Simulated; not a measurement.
**Cr_Al (−1) in a 72-atom cell of AlN (P6_3mc)**

One charge state (−1) of a substitutional impurity in AlN (P6_3mc), run in a cell of 72 host atoms with 1 Al taken out and 1 Cr put in.

Program: an electronic-structure code. Level of theory: plane-wave PAW DFT, r2SCAN; relaxation and single points of a defect supercell at fixed charge in a uniform background. Results are calculated unless marked as measured.

## 1. The starting structure

The cell holds 72 atoms: 35 Al, 36 N and 1 Cr. Cell: a = 9.320 Å, b = 9.320 Å, c = 9.956 Å, α = 90.0°, β = 90.0°, γ = 120.0°. It derives from AlN (space group P6_3mc). Nearest the centre at fractional (0.444, 0.556, 0.500): Cr34 at 0.00 Å, N11 at 1.89 Å, N43 at 1.89 Å, N35 at 1.89 Å, N40 at 1.90 Å, Al9 at 3.07 Å, Al13 at 3.07 Å, Al41 at 3.07 Å. The cell carries charge −1.

As a file:

```xyz
72
Lattice="9.3196 0.0000 0.0000 -4.6598 8.0710 0.0000 0.0000 0.0000 9.9565" Properties=species:S:1:pos:R:3 pbc="T T T"
Al    1.5533    0.8968    2.4852
Al    0.0000    1.7936    4.9743
N     1.5533    0.8968    4.3848
N     0.0000    1.7936    1.8957
Al    1.5533    0.8968    7.4634
Al    0.0000    1.7936    9.9525
N     1.5533    0.8968    9.3631
N     0.0000    1.7936    6.8739
Al    0.0000    3.5871    2.4852
Al   -1.5533    4.4839    4.9743
N     0.0000    3.5871    4.3848
N    -1.5533    4.4839    1.8957
Al    0.0000    3.5871    7.4634
Al   -1.5533    4.4839    9.9525
N     0.0000    3.5871    9.3631
N    -1.5533    4.4839    6.8739
Al   -1.5533    6.2774    2.4852
Al   -3.1065    7.1742    4.9743
N    -1.5533    6.2774    4.3848
N    -3.1065    7.1742    1.8957
Al   -1.5533    6.2774    7.4634
Al   -3.1065    7.1742    9.9525
N    -1.5533    6.2774    9.3631
N    -3.1065    7.1742    6.8739
Al    4.6598    0.8968    2.4852
Al    3.1065    1.7936    4.9743
N     4.6598    0.8968    4.3848
N     3.1065    1.7936    1.8957
Al    4.6598    0.8968    7.4634
Al    3.1065    1.7936    9.9525
N     4.6598    0.8968    9.3631
N     3.1065    1.7936    6.8739
Al    3.1065    3.5871    2.4852
Cr    1.5533    4.4839    4.9743
N     3.1065    3.5871    4.3848
N     1.5533    4.4839    1.8957
Al    3.1065    3.5871    7.4634
Al    1.5533    4.4839    9.9525
N     3.1065    3.5871    9.3631
N     1.5533    4.4839    6.8739
Al    1.5533    6.2774    2.4852
Al    0.0000    7.1742    4.9743
N     1.5533    6.2774    4.3848
N     0.0000    7.1742    1.8957
Al    1.5533    6.2774    7.4634
Al    0.0000    7.1742    9.9525
N     1.5533    6.2774    9.3631
N     0.0000    7.1742    6.8739
Al    7.7663    0.8968    2.4852
Al    6.2130    1.7936    4.9743
N     7.7663    0.8968    4.3848
N     6.2130    1.7936    1.8957
Al    7.7663    0.8968    7.4634
Al    6.2130    1.7936    9.9525
N     7.7663    0.8968    9.3631
N     6.2130    1.7936    6.8739
Al    6.2130    3.5871    2.4852
Al    4.6598    4.4839    4.9743
N     6.2130    3.5871    4.3848
N     4.6598    4.4839    1.8957
Al    6.2130    3.5871    7.4634
Al    4.6598    4.4839    9.9525
N     6.2130    3.5871    9.3631
N     4.6598    4.4839    6.8739
Al    4.6598    6.2774    2.4852
Al    3.1065    7.1742    4.9743
N     4.6598    6.2774    4.3848
N     3.1065    7.1742    1.8957
Al    4.6598    6.2774    7.4634
Al    3.1065    7.1742    9.9525
N     4.6598    6.2774    9.3631
N     3.1065    7.1742    6.8739
```

Screening for the image-charge correction: ε∞ = (4.49, 4.49, 4.72), ε0 = (8.15, 8.15, 9.65), computed on the host (DFPT, PBEsol, on the r2SCAN cell), and a cell off the functional's own equilibrium shifts the ionic part.

The cell's shortest repeat is 9.3 Å.

## 2. Relaxing the atoms, r2SCAN

Each atom starts 0.05 Å or so off its site in a random direction: a symmetric start keeps its symmetry, and would miss off-centre moves and Jahn–Teller distortions. Forces are taken at one point at (¼, ¼, ¼). The cell holds 1 electron more than the neutral one, with a uniform background that keeps it neutral on the whole.

Contents of qm1.relax/input.yaml:

```yaml
crystal:
  lattice:
    - [9.31956554, 9.0e-08, 0.0]
    - [-4.65978284, 8.07098046, 0.0]
    - [0.0, 0.0, 9.95647772]
  atoms:
    - { symbol: Al, position: [0.22222222, 0.11111111, 0.24960167] }
    - { symbol: Al, position: [0.11111111, 0.22222222, 0.49960167] }
    - { symbol: "N", position: [0.22222222, 0.11111111, 0.44039833] }
    - { symbol: "N", position: [0.11111111, 0.22222222, 0.19039833] }
    - { symbol: Al, position: [0.22222222, 0.11111111, 0.74960167] }
    - { symbol: Al, position: [0.11111111, 0.22222222, 0.99960167] }
    - { symbol: "N", position: [0.22222222, 0.11111111, 0.94039833] }
    - { symbol: "N", position: [0.11111111, 0.22222222, 0.69039833] }
    - { symbol: Al, position: [0.22222222, 0.44444444, 0.24960167] }
    - { symbol: Al, position: [0.11111111, 0.55555556, 0.49960167] }
    - { symbol: "N", position: [0.22222222, 0.44444444, 0.44039833] }
    - { symbol: "N", position: [0.11111111, 0.55555556, 0.19039833] }
    - { symbol: Al, position: [0.22222222, 0.44444444, 0.74960167] }
    - { symbol: Al, position: [0.11111111, 0.55555556, 0.99960167] }
    - { symbol: "N", position: [0.22222222, 0.44444444, 0.94039833] }
    - { symbol: "N", position: [0.11111111, 0.55555556, 0.69039833] }
    - { symbol: Al, position: [0.22222222, 0.77777778, 0.24960167] }
    - { symbol: Al, position: [0.11111111, 0.88888889, 0.49960167] }
    - { symbol: "N", position: [0.22222222, 0.77777778, 0.44039833] }
    - { symbol: "N", position: [0.11111111, 0.88888889, 0.19039833] }
    - { symbol: Al, position: [0.22222222, 0.77777778, 0.74960167] }
    - { symbol: Al, position: [0.11111111, 0.88888889, 0.99960167] }
    - { symbol: "N", position: [0.22222222, 0.77777778, 0.94039833] }
    - { symbol: "N", position: [0.11111111, 0.88888889, 0.69039833] }
    - { symbol: Al, position: [0.55555556, 0.11111111, 0.24960167] }
    - { symbol: Al, position: [0.44444444, 0.22222222, 0.49960167] }
    - { symbol: "N", position: [0.55555556, 0.11111111, 0.44039833] }
    - { symbol: "N", position: [0.44444444, 0.22222222, 0.19039833] }
    - { symbol: Al, position: [0.55555556, 0.11111111, 0.74960167] }
    - { symbol: Al, position: [0.44444444, 0.22222222, 0.99960167] }
    - { symbol: "N", position: [0.55555556, 0.11111111, 0.94039833] }
    - { symbol: "N", position: [0.44444444, 0.22222222, 0.69039833] }
    - { symbol: Al, position: [0.55555556, 0.44444444, 0.24960167] }
    - { symbol: Cr, position: [0.44444444, 0.55555556, 0.49960167] }
    - { symbol: "N", position: [0.55555556, 0.44444444, 0.44039833] }
    - { symbol: "N", position: [0.44444444, 0.55555556, 0.19039833] }
    - { symbol: Al, position: [0.55555556, 0.44444444, 0.74960167] }
    - { symbol: Al, position: [0.44444444, 0.55555556, 0.99960167] }
    - { symbol: "N", position: [0.55555556, 0.44444444, 0.94039833] }
    - { symbol: "N", position: [0.44444444, 0.55555556, 0.69039833] }
    - { symbol: Al, position: [0.55555556, 0.77777778, 0.24960167] }
    - { symbol: Al, position: [0.44444444, 0.88888889, 0.49960167] }
    - { symbol: "N", position: [0.55555556, 0.77777778, 0.44039833] }
    - { symbol: "N", position: [0.44444444, 0.88888889, 0.19039833] }
    - { symbol: Al, position: [0.55555556, 0.77777778, 0.74960167] }
    - { symbol: Al, position: [0.44444444, 0.88888889, 0.99960167] }
    - { symbol: "N", position: [0.55555556, 0.77777778, 0.94039833] }
    - { symbol: "N", position: [0.44444444, 0.88888889, 0.69039833] }
    - { symbol: Al, position: [0.88888889, 0.11111111, 0.24960167] }
    - { symbol: Al, position: [0.77777778, 0.22222222, 0.49960167] }
    - { symbol: "N", position: [0.88888889, 0.11111111, 0.44039833] }
    - { symbol: "N", position: [0.77777778, 0.22222222, 0.19039833] }
    - { symbol: Al, position: [0.88888889, 0.11111111, 0.74960167] }
    - { symbol: Al, position: [0.77777778, 0.22222222, 0.99960167] }
    - { symbol: "N", position: [0.88888889, 0.11111111, 0.94039833] }
    - { symbol: "N", position: [0.77777778, 0.22222222, 0.69039833] }
    - { symbol: Al, position: [0.88888889, 0.44444444, 0.24960167] }
    - { symbol: Al, position: [0.77777778, 0.55555556, 0.49960167] }
    - { symbol: "N", position: [0.88888889, 0.44444444, 0.44039833] }
    - { symbol: "N", position: [0.77777778, 0.55555556, 0.19039833] }
    - { symbol: Al, position: [0.88888889, 0.44444444, 0.74960167] }
    - { symbol: Al, position: [0.77777778, 0.55555556, 0.99960167] }
    - { symbol: "N", position: [0.88888889, 0.44444444, 0.94039833] }
    - { symbol: "N", position: [0.77777778, 0.55555556, 0.69039833] }
    - { symbol: Al, position: [0.88888889, 0.77777778, 0.24960167] }
    - { symbol: Al, position: [0.77777778, 0.88888889, 0.49960167] }
    - { symbol: "N", position: [0.88888889, 0.77777778, 0.44039833] }
    - { symbol: "N", position: [0.77777778, 0.88888889, 0.19039833] }
    - { symbol: Al, position: [0.88888889, 0.77777778, 0.74960167] }
    - { symbol: Al, position: [0.77777778, 0.88888889, 0.99960167] }
    - { symbol: "N", position: [0.88888889, 0.77777778, 0.94039833] }
    - { symbol: "N", position: [0.77777778, 0.88888889, 0.69039833] }
  host:
    repeats: [3, 3, 2]
    atoms:
      - { symbol: Al, position: [0.66666667, 0.33333333, 0.49920333] }
      - { symbol: Al, position: [0.33333333, 0.66666667, 0.99920333] }
      - { symbol: "N", position: [0.66666667, 0.33333333, 0.88079667] }
      - { symbol: "N", position: [0.33333333, 0.66666667, 0.38079667] }
total_charge: -1
basis:
  ecutwfc: 500
  xc_grid: 2
hamiltonian:
  xc: r2scan
  pseudopotentials: { kind: paw, paw: { folder: soft_1 } }
kpoints:
  mp_grid: { grid: [1, 1, 1], shift: [0.25, 0.25, 0.25] }
scf:
  occupations: { method: fixed }
  max_iter: 80
output:
  forces: true
  charged_corrections:
    epsilon: [4.49, 4.49, 4.72]
    static_epsilon: [8.15, 8.15, 9.65]
    defect_position: [0.444444, 0.555556, 0.499602]
relax:
  f_tol: 0.02
  max_steps: 80
  random_displacement: { amplitude: 0.05, seed: 3729 }
checkpoint:
  write: "../qm1.relax.run"
  compress: false
  write_wavefunctions: true
  write_every: 100000
```

On the command line:

```sh
$ dft run input.yaml --threads 4 --pin off --max-ram 15073MiB --backend cpu --events-out ev --progress --plain --runs-dir out
```

Numbers of over 12 decimals in the logs are rounded to 6 here.

What it wrote:

```text
[... repeated set-up lines and file paths are left out, and long positions are rounded to six places ...]
Engine: dft, aarch64-unknown-linux-gnu
Pseudopotentials: kind: paw
Pseudopotential: Al, paw, valence charge 3, recommended cutoff 500 eV (meta_gga), soft_1/Al.paw
Pseudopotential: N, paw, valence charge 5, recommended cutoff 500 eV (meta_gga), soft_1/N.paw
Pseudopotential: Cr, paw, valence charge 14, recommended cutoff 500 eV (meta_gga), soft_1/Cr.paw
Functional definition: r2SCAN
  parameter k0 = 0.174
  parameter k1 = 0.065
  parameter a1 = 4.9479
  exchange = r2scan_x(k0 = k0, k1 = k1, a1 = a1)
  correlation = r2scan_c
Crystal: 72 atoms, lattice volume = 748.907 Å³
Basis set: ecut = 500 eV, 18913 PW (Γ), exchange–correlation on 144×144×150 points (8 copies of the dense FFT grid, shifted against one another)
Bands: 222, of which v1, the nominal top of the filled ones, is band 150 counted from 1 (149 counted from 0)
Symmetry: 1 space group operations
k-points: 1
Non-local potential: Al, projectors of the file, l = 0: 2, l = 1: 2, l = 2: 1
Non-local potential: N, projectors of the file, l = 0: 2, l = 1: 2, l = 2: 1
Non-local potential: Cr, projectors of the file, l = 0: 3, l = 1: 2, l = 2: 3, l = 3: 1
PAW form: soft (Blöchl's): semilocal exchange-correlation on the pseudo side does not see the compensation charge
PAW frozen core: Al, regenerated for the run's functional (the file was generated under x = pbe(κ = 0.804, μ = 0.219515), c = pbe(β = 0.066725))
PAW frozen core: N, regenerated for the run's functional (the file was generated under x = pbe(κ = 0.804, μ = 0.219515), c = pbe(β = 0.066725))
PAW frozen core: Cr, regenerated for the run's functional (the file was generated under x = pbe(κ = 0.804, μ = 0.219515), c = pbe(β = 0.066725))
PAW one-centre angular grid: Al, 302 points (default); XC on 160 Gauss nodes
PAW one-centre angular grid: N, 302 points (default); XC on 160 Gauss nodes
PAW one-centre angular grid: Cr, 590 points (default); XC on 160 Gauss nodes
Initial density: superposition of atomic densities (chi_scale 0.1, normalization cell, long waves kept (reshape's long-wave potential 0.30 eV rms))
Initial wavefunctions: pseudopotential atomic-orbital guess
Functional: x = r2scan, c = r2scan; τ floored in thin density (d = 2e-4 eV/Å³)
SCF iter   1: F=—  HF=-36285.328301 eV  |F-HF|=—  |Δ(HF+E_count)|=         —  Δρ=1.32e-1  dr2=1.67e2  dr2_τ=1.87e1  ethr=3.10e-3  ⟨swp⟩=6.0  Hψ=753  notcnv=0  defer=69
preconditioner: auto → Resta (q_TF=auto, 2.342 Å⁻¹)  ε∞=3.4  [insulator: Δε(μ)=0.873 eV  Ē_g=14.858 eV  n_scr=162 (ndim 8)  ℏωp=23.2 eV  f_vac=0.000  ε∞_Penn≈3.4]
SCF iter   2: F=—  HF=-36246.856101 eV  |F-HF|=—  |Δ(HF+E_count)|=    3.85e1  Δρ=5.64e-2  dr2=2.00e1  dr2_τ=3.40e0  ethr=3.10e-3  ⟨swp⟩=3.0  Hψ=398  notcnv=0  defer=64
SCF iter   3: F=—  HF=-36253.517625 eV  |F-HF|=—  |Δ(HF+E_count)|=    6.66e0  Δρ=5.92e-2  dr2=3.12e1  dr2_τ=8.06e-1  ethr=3.10e-3  ⟨swp⟩=4.0  Hψ=395  notcnv=0  defer=65
SCF iter   4: F=—  HF=-36250.148725 eV  |F-HF|=—  |Δ(HF+E_count)|=    3.37e0  Δρ=2.28e-2  dr2=2.33e0  dr2_τ=1.54e-1  ethr=3.10e-3  ⟨swp⟩=3.0  Hψ=393  notcnv=0  defer=64
SCF iter   5: F=—  HF=-36250.462849 eV  |F-HF|=—  |Δ(HF+E_count)|=   3.14e-1  Δρ=1.14e-2  dr2=1.50e0  dr2_τ=7.05e-2  ethr=7.76e-4  ⟨swp⟩=3.0  Hψ=388  notcnv=0  defer=66
SCF iter   6: F=—  HF=-36250.340772 eV  |F-HF|=—  |Δ(HF+E_count)|=   1.22e-1  Δρ=2.23e-3  dr2=3.66e-2  dr2_τ=2.61e-3  ethr=5.01e-4  ⟨swp⟩=2.0  Hψ=233  notcnv=0  defer=69
SCF iter   7: F=—  HF=-36250.340842 eV  |F-HF|=—  |Δ(HF+E_count)|=   7.06e-5  Δρ=6.63e-4  dr2=2.49e-3  dr2_τ=2.69e-4  ethr=1.22e-5  ⟨swp⟩=4.0  Hψ=315  notcnv=0  defer=70
SCF iter   8: F=—  HF=-36250.341153 eV  |F-HF|=—  |Δ(HF+E_count)|=   3.11e-4  Δρ=3.24e-4  dr2=1.08e-3  dr2_τ=3.23e-5  ethr=8.30e-7  ⟨swp⟩=2.0  Hψ=336  notcnv=0  defer=70
SCF iter   9: F=—  HF=-36250.341162 eV  |F-HF|=—  |Δ(HF+E_count)|=   8.62e-6  Δρ=1.20e-4  dr2=1.37e-4  dr2_τ=5.54e-6  ethr=3.59e-7  ⟨swp⟩=2.0  Hψ=170  notcnv=0  defer=70
SCF iter  10: F=-36250.341148 eV  HF=-36250.341151 eV  |F-HF|=3.03e-6  |Δ(HF+E_count)|=   1.02e-5  Δρ=2.90e-5  dr2=5.47e-6  dr2_τ=5.26e-7  ethr=3.33e-9  ⟨swp⟩=4.0  Hψ=650  notcnv=0
SCF 1 converged in 10 iterations: F = -36250.341148 eV  dr2 = 5.47e-6
  greatest PAW one-centre occupation: 1.000 electrons in one spin orbital (limit 2), on the Cr atom at site 33 (counted from 0), in its partial waves of l = 0
relax step   1: F+E_penalty+E_count = -36250.34114842 eV  Δ(F+E_penalty+E_count) = +0.000e0 eV  max|allowed force component| = 3.803e0 eV/Å  Δτ_max = 0.0000 Å  (10 SCF iters, dr2 threshold 1.00e-5 eV, accepted)
[...]
relax step   2: F+E_penalty+E_count = -36252.24889100 eV  Δ(F+E_penalty+E_count) = -1.908e0 eV  max|allowed force component| = 2.193e0 eV/Å  Δτ_max = 0.0836 Å  (7 SCF iters, dr2 threshold 1.00e-4 eV, accepted)
relax step   3: F+E_penalty+E_count = -36253.09837871 eV  Δ(F+E_penalty+E_count) = -8.495e-1 eV  max|allowed force component| = 2.086e-1 eV/Å  Δτ_max = 0.1060 Å  (7 SCF iters, dr2 threshold 1.00e-4 eV, accepted)
relax step   4: F+E_penalty+E_count = -36253.11004583 eV  Δ(F+E_penalty+E_count) = -1.167e-2 eV  max|allowed force component| = 7.997e-2 eV/Å  Δτ_max = 0.0186 Å  (6 SCF iters, dr2 threshold 2.72e-6 eV, accepted)
relax step   5: F+E_penalty+E_count = -36253.11109809 eV  Δ(F+E_penalty+E_count) = -1.052e-3 eV  max|allowed force component| = 7.891e-2 eV/Å  Δτ_max = 0.0124 Å  (8 SCF iters, accepted)
relax step   6: F+E_penalty+E_count = -36253.11134751 eV  Δ(F+E_penalty+E_count) = -2.494e-4 eV  max|allowed force component| = 4.507e-2 eV/Å  Δτ_max = 0.0082 Å  (6 SCF iters, dr2 threshold 9.15e-7 eV, accepted)
relax step   7: F+E_penalty+E_count = -36253.11209908 eV  Δ(F+E_penalty+E_count) = -7.516e-4 eV  max|allowed force component| = 4.453e-3 eV/Å  Δτ_max = 0.0034 Å  (5 SCF iters, dr2 threshold 6.63e-7 eV, accepted)
[...]
relax step   8: F+E_penalty+E_count = -36253.11209919 eV  Δ(F+E_penalty+E_count) = -1.137e-7 eV  max|allowed force component| = 4.135e-3 eV/Å  Δτ_max = 0.0000 Å  (4 SCF iters, accepted)
NSCF: frozen V_eff on 1 k-points
the band table was solved once a step of the walk had ended and its energy, with any forces and stress, was formed, with the checks that follow a solve (1190 applications of the Hamiltonian). They found nothing against the state; [...]
iter 1 solved again at ethr=1.23e-11 eV; its pass at ethr=3.10e-3 eV (dr2=3.69e-8 eV) is discarded
SCF iter   1: F=—  HF=-36253.112099 eV  |F-HF|=—  |Δ(HF+E_count)|=         —  Δρ=2.26e-6  dr2=3.73e-8  dr2_τ=2.33e-9  ethr=1.23e-11  ⟨swp⟩=1.0  Hψ=619  notcnv=0
SCF iter   2: F=-36253.112099 eV  HF=-36253.112099 eV  |F-HF|=2.31e-8  |Δ(HF+E_count)|=  7.35e-10  Δρ=1.88e-6  dr2=2.70e-8  dr2_τ=9.80e-10  ethr=1.23e-11  ⟨swp⟩=4.0  Hψ=528  notcnv=0
SCF 9 converged in 2 iterations: F = -36253.112099 eV  dr2 = 2.70e-8
NSCF: frozen V_eff on 1 k-points
the band table was solved once a step of the walk had ended and its energy, with any forces and stress, was formed, with the checks that follow a solve (789 applications of the Hamiltonian). They found nothing against the state; [...]
SCF converged after 2 iterations
Free energy (F): -36253.112099 eV
Harris-Foulkes:  -36253.112099 eV  (|F-HF|=2.31e-8)
Internal energy: -36253.112099 eV  (E = F + TS)
E sigma→0 (E₀):  -36253.112099 eV
Fermi energy:    11.093942 eV
--- Per-component energies (eV) ---
  E_band       = 166.533923
  E_kinetic    = 5976.130340
  E_local      = -10039.191861  (includes V_loc(G=0)·N_el)
  E_nonlocal   = 1613.456941
  E_hartree    = 3969.355016
  E_xc         = -3551.775765
  E_vxc        = -4387.693000  (∫ρ·V_xc dr)
  E_paw        = -22538.559765  (= ΣΔE_a)
  E_vpaw       = -1171.377815  (= ΣTr[D̂ρ^β])
  E_aug_tail   = 0.000697  (compensation charges beyond the density's cutoff)
  E_vtau       = 236.489168  (kinetic-family band-sum trace: ∫τ·v_τ [+ j·A + Jᵃ·Aᵃ] dr)
  E_ewald      = -11679.087259
  E_core_change = -3.440443  (= ΣΔE_core)
  E_smearing   = -0.000000  (= −TS)
  E_closure    = 0.000000  (closes the sum)
  E_deformation_potential = -17.347536  (in the stress; not in F)
  Σ components = -36253.112099   (vs F -36253.112099, Δ=0.00e0)
--- Forces (eV/Å), atoms counted from 1 ---
  atom   1  Al    -0.00021775     0.00155654    -0.00027259
  atom   2  Al    -0.00008821    -0.00123037    -0.00068035
  [... 6 atoms left out ...]
  atom   9  Al    -0.00145228     0.00133766     0.00135725
  [... 1 atom left out ...]
  atom  11  N      0.00190443     0.00232288     0.00093110
  [... 1 atom left out ...]
  atom  13  Al    -0.00157814     0.00076433     0.00181825
  [... 20 atoms left out ...]
  atom  34  Cr    -0.00405371     0.00151841    -0.00034138
  atom  35  N      0.00398478    -0.00065983    -0.00038755
  [... 1 atom left out ...]
  atom  37  Al     0.00091375     0.00107459     0.00149964
  [... 2 atoms left out ...]
  atom  40  N      0.00010924    -0.00143436    -0.00391048
  atom  41  Al    -0.00051632     0.00186926     0.00343476
  [... 1 atom left out ...]
  atom  43  N      0.00030758     0.00180603    -0.00056824
  [... 1 atom left out ...]
  atom  45  Al     0.00005165     0.00205293     0.00080625
  [... 27 atoms left out ...]
  max |Σ_I F_I| component: 6.37e-3 eV/Å
--- Charged-cell corrections in eV (Makov–Payne, q = -1.000 e, ε = [8.150, 8.150, 9.650]) ---
  F (periodic)     = -36253.112099  (uncorrected; the corrections below are reported, never added to it)
  E_corr1          = +0.262777  (monopole, q²α_M/2ε̄L, of the cell on which ε is isotropic)
  F Makov-Payne    = -36252.849322  (F + E_corr1; no measured alignment; for a localised charge, not one spread in a band: unchecked)
  no potential alignment in this run, which stands beside a crystal: run the host's input off dft write-host-input, and read the two finished runs by dft place-levels (neither reads a slab, a wire or a sheet, whose cell leaves a vacuum)
--- Band table (eV) ---
  k-point 0: bands = ["-62.8142", "-33.1888", "-33.1759", "-32.9108", [... 214 left out ...] "17.8431", "17.8905", "17.9347", "18.0063"]
--- Relaxed structure (8 steps of the walk, 8 accepted, 0 SCFs on fresh bases) ---
  F+E_penalty+E_count = -36253.11209919 eV   max|allowed force component| = 4.135e-3 eV/Å
  atoms:
    - { symbol: Al, position: [0.221743, 0.111165, 0.250269] }
    - { symbol: Al, position: [0.109245, 0.222131, 0.499805] }
    [... 6 atoms left out ...]
    - { symbol: Al, position: [0.220292, 0.443581, 0.250669] }
    [... 1 atom left out ...]
    - { symbol: N, position: [0.205771, 0.436373, 0.436810] }
    [... 1 atom left out ...]
    - { symbol: Al, position: [0.223443, 0.445055, 0.749214] }
    [... 20 atoms left out ...]
    - { symbol: Cr, position: [0.443956, 0.555075, 0.495494] }
    - { symbol: N, position: [0.562205, 0.436712, 0.437037] }
    [... 1 atom left out ...]
    - { symbol: Al, position: [0.554020, 0.444964, 0.749392] }
    [... 2 atoms left out ...]
    - { symbol: N, position: [0.444024, 0.555004, 0.702178] }
    - { symbol: Al, position: [0.555433, 0.778715, 0.250684] }
    [... 1 atom left out ...]
    - { symbol: N, position: [0.562691, 0.793273, 0.436863] }
    [... 1 atom left out ...]
    - { symbol: Al, position: [0.553928, 0.775577, 0.749213] }
    [... 27 atoms left out ...]
```

Elapsed: 2.1 min, on 4 threads of Arm Neoverse V1, shared host; peak memory 1.7 GiB.

[end of part 1 of 2]

[Logs are printed without paths, hosts, clocks, repeated set-up lines and the standing remarks that a program may print on its own settings, such as how far it seeks lower states.]

[Hosts, paths, dates, database ids (printed as entryN), source tags and the programs' standing remarks are cut or masked in the printed files.]

[A defect's name tells the site on which it was built; relaxed atoms can leave that site.]

[For some hosts the program warned that the k-mesh of the response run may be too coarse for force constants and the static dielectric constant; such warnings are not shown here.]
